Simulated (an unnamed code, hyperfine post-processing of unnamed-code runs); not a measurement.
# From spin density to shift: 23Na in Na2VP2O8

A spin-polarised calculation (DFT, r2SCAN, plane-wave PAW, default files (PAW set soft_2), collinear spin, scalar-relativistic; the unnamed code) with all V moments parallel (S = 0.5 each) puts a spin density ρ↑ − ρ↓ of 0.01354 e/Å³, counted along the moments, at one Na nucleus (4 V through links of 102 to 109° (4) and 112° (2)). Take g = 2, spin-only moments and Θ = 0 K (a pure Curie law); γ/2π of 23Na is 11.2688 MHz/T.

**Task.** Find the contact field, the hyperfine constant and the contact shift at 340 K and 270 K, supposing that the crystal is a paramagnet with these local moments at both.

1. A spin density ρ_s carries a moment density μB ρ_s, and the contact field is B_c = (2μ₀/3) μB ρ_s. For 1 e/Å³ that is 7.769 T, so B_c = 0.1052 T.

2. With H = A S·I summed over the ions, A = γB_c/(2πS) = 11.2688 × 0.1052 / 0.5 = 2.37 MHz.

3. In a field B0 the paramagnet reaches only a fraction of saturation, M/M_sat = g μB (S + 1) B0 / [3 k_B (T − Θ)]. At 340 K this is 1.9756e-03 per tesla, or 0.464 % at 2.35 T.

4. The shift is that fraction of B_c over B0, so B0 drops out: δ = 0.1052 × 1.9756e-03 × 10⁶ = 208 ppm at 340 K.

5. At 270 K it scales by (340 − Θ)/(270 − Θ) = 1.259, to 262 ppm.

6. The sign says that the spin at the nucleus is parallel to the V moments, as where half-filled orbitals delocalise onto the site. Over this level and the 2 others of the session's ladder with the same moment and an open gap (any hybrids aside), the field runs from 0.0944 to 0.106 T. Orbital and pseudocontact parts are not included.

Cost of the run (unnamed code, SCF and fields at the nuclei, r2SCAN, spin-polarised, Na2VP2O8, 26 atoms, k-mesh 3×3×4, cutoff 500 eV): 42 s of wall time on 8 threads of Arm Neoverse V2, shared host.

[Hosts, paths, dates, database ids (printed as entryN), source tags and the programs' standing remarks are cut or masked in the printed files.]
